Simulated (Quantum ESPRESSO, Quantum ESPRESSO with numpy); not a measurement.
# CuCl: polar coupling, polarons and model mobilities, part 2 of 2

Wanted: Fröhlich constants, polaron energies and a first estimate of mobilities in CuCl. The cell was relaxed beforehand at this level; its volume lies 9.9 % under that of the starting entry.

Quantum ESPRESSO 7.5; DFT LDA, scalar-relativistic, plane waves, GBRV ultrasoft pseudopotentials.

So far, mean eps_0 (ions relaxed, fixed cell): step 6 (modes, infrared intensities and the static constant) 7.39.

## Step 8: Models fed with these numbers

The masses and dielectric data now enter closed formulas: Feynman's polaron for polar coupling, and, with the potentials and the stiffness, relaxation times for acoustic, polar and impurity scattering.

This step: DFT LDA, scalar-relativistic, plane waves, GBRV ultrasoft pseudopotentials (Quantum ESPRESSO with numpy post-processing).

Numbers from this step:

| Property | Result |
| --- | --- |
| electron hydrogenic level | 49.7 meV, effective-mass donor or acceptor, conductivity mass and static constant |
| electron bohr radius | 19.6 Å |
| Fröhlich estimate of the gap shift | -38.2 meV, zero-point, weak-coupling estimate |

Parabolic valleys; elastic rates added, polar scattering with in-scattering (Rode's ladder). Electrons at 300 K, model:

| n = N_ionised (cm^-3) | mobility (cm²/Vs) | \|S\| (uV/K) | conductivity (S/cm) | power factor (uW/cm K²) |
| --- | --- | --- | --- | --- |
| 1.00e15 | 538 | 865 | 0.0862 | 0.0645 |
| 1.00e16 | 510 | 672 | 0.817 | 0.369 |
| 1.00e17 | 423 | 490 | 6.78 | 1.63 |
| 1.00e18 | 308 | 315 | 49.3 | 4.88 |
| 1.00e19 | 229 | 142 | 367 | 7.4 |
| 1.00e20 | 164 | 40 | 2630 | 4.24 |

Parabolic valleys; elastic rates added, polar scattering with in-scattering (Rode's ladder). Holes at 300 K, model:

| n = N_ionised (cm^-3) | mobility (cm²/Vs) | \|S\| (uV/K) | conductivity (S/cm) | power factor (uW/cm K²) |
| --- | --- | --- | --- | --- |
| 1.00e15 | 22.7 | 1233 | 0.00363 | 0.00552 |
| 1.00e16 | 22.4 | 1036 | 0.036 | 0.0386 |
| 1.00e17 | 21.3 | 842 | 0.341 | 0.242 |
| 1.00e18 | 17.8 | 659 | 2.86 | 1.24 |
| 1.00e19 | 13.2 | 478 | 21.1 | 4.82 |
| 1.00e20 | 11.8 | 270 | 189 | 13.7 |

Isotropic Froehlich model, one effective LO mode; binding, v, w, mass and radius near 0 K, while the mobility takes v and w at 300 K. Polarons, by row:

| carrier | Froehlich alpha | alpha hw (meV) | Feynman binding energy (meV) | v | w | model mass v²/w² (band masses) | radius (Å) | Hellwarth mobility at 300 K (cm²/Vs) |
| --- | --- | --- | --- | --- | --- | --- | --- | --- |
| electron | 0.356 | 9.66 | 9.74 | 2.98 | 2.9 | 1.06 | 114 | 493 |
| hole | 1.05 | 28.5 | 29 | 3.07 | 2.81 | 1.19 | 22.2 | 22 |

300 K, model. The mobility by carriers; values in cm²/Vs:

| carriers (cm^-3) | electron, mobility | hole, mobility |
| --- | --- | --- |
| 1.0e15 | 538 | 22.7 |
| 1.0e16 | 510 | 22.4 |
| 1.0e17 | 423 | 21.3 |
| 1.0e18 | 308 | 17.8 |
| 1.0e19 | 229 | 13.2 |
| 1.0e20 | 164 | 11.8 |

Models at n = N_ionised = 1e16 cm^-3; no intervalley or optical deformation scattering. Table of electron mobility by temperature; values in cm²/Vs:

| temperature (K) | Hellwarth polaron | acoustic | polar optical | impurity | total |
| --- | --- | --- | --- | --- | --- |
| 100 | 2460 | 45300 | 6990 | 9270 | 2520 |
| 150 | 1110 | 24700 | 2030 | 14300 | 1310 |
| 200 | 744 | 16100 | 1070 | 19800 | 837 |
| 300 | 493 | 8750 | 583 | 31900 | 510 |
| 400 | 392 | 5680 | 439 | 45100 | 391 |
| 500 | 336 | 4070 | 372 | 59200 | 328 |
| 700 | 273 | 2460 | 303 | 90100 | 259 |

Models at n = N_ionised = 1e16 cm^-3; no intervalley or optical deformation scattering. Table of hole mobility by temperature; values in cm²/Vs:

| temperature (K) | Hellwarth polaron | acoustic | polar optical | impurity | total |
| --- | --- | --- | --- | --- | --- |
| 100 | 107 | 546 | 356 | 2710 | 165 |
| 150 | 48.4 | 297 | 103 | 4430 | 69 |
| 200 | 32.8 | 193 | 54.5 | 6320 | 40.4 |
| 300 | 22 | 105 | 29.5 | 10500 | 22.4 |
| 400 | 17.7 | 68.3 | 22.2 | 15200 | 16.2 |
| 500 | 15.4 | 48.8 | 18.8 | 20300 | 12.9 |
| 700 | 12.7 | 29.5 | 15.3 | 31400 | 9.37 |

Formulas: α = (e²/4πε₀ħ)(1/ε∞ − 1/ε₀)√(m/2ħω) with the density-of-states mass of one valley; Feynman's variational v and w at temperature (Ōsaka), with Hellwarth's mobility on the conductivity mass; acoustic rate ∝ D² kT g(E)/C; Brooks–Herring impurities; elastic rates added at each energy, and the polar term solved with its in-scattering on Rode's ladder of energies E ± ħω; hydrogenic level 13.6 eV · m/ε₀² on the conductivity mass. The relaxation-time rows were computed again from the same inputs, since a first pass had left out the in-scattering and read low.

The models took:

| Item | Value |
| --- | --- |
| masses from | DFT LDA, scalar-relativistic, plane waves, GBRV ultrasoft pseudopotentials  |
| coupling from | DFT LDA, scalar-relativistic, plane waves, GBRV ultrasoft pseudopotentials  |
| ε∞ | 5.854  |
| ε static | 7.395  |
| LO energy | 27.11 meV, effective (Hellwarth-Biaggio B) |
| longitudinal modulus | 100.1 GPa |
| potential reference | deepest semicore band  |
| electron DOS mass | 0.2 m_e, one valley and band |
| electron conductivity mass | 0.2 m_e |
| electron valleys or bands | 1  |
| electron deformation potential | 6.25 eV (0.5 at least) |
| hole DOS mass | 1.74 m_e, one valley and band |
| hole conductivity mass | 1.34 m_e |
| hole valleys or bands | 3  |
| hole deformation potential | 4.35 eV (0.5 at least) |

## Step 9: Results

```
electron polaron                           : α = 0.356, binding 9.74 meV, Hellwarth mobility (polar modes) 493 cm²/Vs at 300 K
hole polaron                               : α = 1.05, binding 29 meV, Hellwarth mobility (polar modes) 22 cm²/Vs at 300 K
electron mobility, model, 300 K, 1e17 cm⁻³ : 423 cm²/Vs
hole mobility, model, 300 K, 1e17 cm⁻³     : 21.3 cm²/Vs
electron hydrogenic level                  : 49.7 meV, effective-mass donor or acceptor, conductivity mass and static constant
electron bohr radius                       : 19.6 Å
Fröhlich estimate of the gap shift         : -38.2 meV, zero-point, weak-coupling estimate
```

What this shows: The relaxation-time mobilities include in-scattering, computed again from the inputs after a first pass without it. The electron couples weakly to the polar modes (α under 1), and a band picture holds. The hole couples with intermediate strength, and forms a large polaron of raised mass. The continuum model cannot tell whether a carrier traps itself on a few atoms, as holes do in many halides and oxides. Two models stand side by side: the polaron model dresses the carrier and counts polar modes alone, while the relaxation-time model keeps the bare mass and adds acoustic and impurity scattering, so their mobilities need not agree. Hellwarth's formula also reads low where kT is well under the phonon energy, by about 3kT/2ħω. For electrons at 300 K and 1e16 cm⁻³ the polar optical scattering limits the model's mobility. For holes at 300 K and 1e16 cm⁻³ the polar optical scattering limits the model's mobility. These are closed-form models on parabolic, isotropic bands, good for trends. They leave out intervalley, optical deformation and piezoelectric scattering, so where polar coupling is weak the mobilities can be several times too high, for holes up to ten times. Semilocal functionals usually give gaps that are too small, and light masses that are too light along with them. Without spin–orbit coupling the valence top is threefold; the coupling would split off one band and change the heavy-hole masses.

Measured cost of this study's runs, whether or not they are used above (LDA, CuCl, 2 atoms, cutoff 45 Ry), on shared hosts:

| program | run | k-mesh | hardware | runs | wall time |
| --- | --- | --- | --- | --- | --- |
| Quantum ESPRESSO's pw.x | SCF | 12×12×12 | 4 MPI ranks of Arm Neoverse V2 | 1 | 25 s |
| Quantum ESPRESSO's pw.x | bands at fixed density | – | 4 MPI ranks of Arm Neoverse V2 | 1 | 8.2 s |
| Quantum ESPRESSO's ph.x | phonons by linear response | 12×12×12 | 4 MPI ranks of Arm Neoverse V2 | 1 | 8.6 min |
| Quantum ESPRESSO's dynmat.x | zone-centre modes, IR and Raman | 12×12×12 | 1 thread of Arm Neoverse V2 | 2 | 0.44 s each |

Each time is that of one step. Some steps read the files of earlier runs, which need not all be listed here.

[Launcher and loader lines and one remark on files are left out of these logs.]

[Logs are printed without paths, hosts, clocks, repeated set-up lines and the standing remarks that a program may print on its own settings, such as how far it seeks lower states.]

[Hosts, paths, dates, database ids (printed as entryN), source tags and the programs' standing remarks are cut or masked in the printed files.]
